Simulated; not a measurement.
Consider GdSi2Rh2, space group I4/mmm.

```
Gd Si Rh
1.0
    -2.02712    2.02712    5.00637
     2.02712   -2.02712    5.00637
     4.05424    4.05424  -10.01274
Gd Si Rh
2 4 4
Direct
  0.00000 0.00000 0.00000
  0.00000 0.00000 0.50000
  0.62313 0.62313 0.00000
  0.62313 0.62313 0.50000
  0.37687 0.37687 0.00000
  0.37687 0.37687 0.50000
  0.75000 0.25000 0.25000
  0.75000 0.25000 0.75000
  0.25000 0.75000 0.25000
  0.25000 0.75000 0.75000
```

Level of theory: PBEsol with U = 6 eV on Gd f; plane-wave spin-polarised DFT, collinear, default PAW files, self-consistent single point. Run with cutoff 420 eV, 14×14×7 k-mesh, Fermi-Dirac occupations, smearing width 0.1 eV, search for lower states off, initial order antiferro q=(0,0,1/2) +-, supercell matrix ([1, 0, 0], [0, 1, 0], [0, 0, 2]), start orbitals atoms, PAW set soft 2, starting moments 7 -7 0 0 0 0 0 0 0 0 μB. Functional: PBEsol with U = 6 eV on Gd f. The cell is a computed entry of a database, at its computed volume; whether it is the phase that this substance takes at low temperature was not checked, so the results belong to this structure alone. The program's own search for lower states was off in the run that this rests on. The 4f shell is half filled, so it carries no orbital moment to first order.

Q: Give the site moment at this level of theory.

By Hund's rule a half-filled 4f shell holds seven parallel spins, so Gd carries about 7 μB. Opposed moments of equal size cancel, so the cell has no net moment. Symmetry leaves 3 kinds of site among the 10 atoms, and equivalent atoms carry values of equal size. Of the site moment by atom, the largest in size is 7.10 μB, on Gd1.

Site moment by atom:

```csv
atom,site moment (μB)
Gd1,7.10
Gd2,-7.10
Si3,0.00
Si4,0.00
Si5,0.00
Si6,0.00
Rh7,0.00
Rh8,0.00
Rh9,0.00
Rh10,0.00
```

Cost of the run (SCF, PBEsol+U, spin-polarised, GdSi2Rh2, 10 atoms, k-mesh 14×14×7, cutoff 420 eV): 96 s of wall time on 4 threads of Arm Neoverse V1, shared host.

[Logs and program files are shortened in this print: banners, set-up blocks, solver, clock and traceback lines can be left out without a mark of their own.]

[Logs are printed without paths, hosts, clocks, repeated set-up lines and the standing remarks that a program may print on its own settings, such as how far it seeks lower states.]

[Hosts, paths, dates, database ids (printed as entryN), source tags and the programs' standing remarks are cut or masked in the printed files.]

[Where a cell is said to come from a database of computed structures, the database is the Materials Project.]
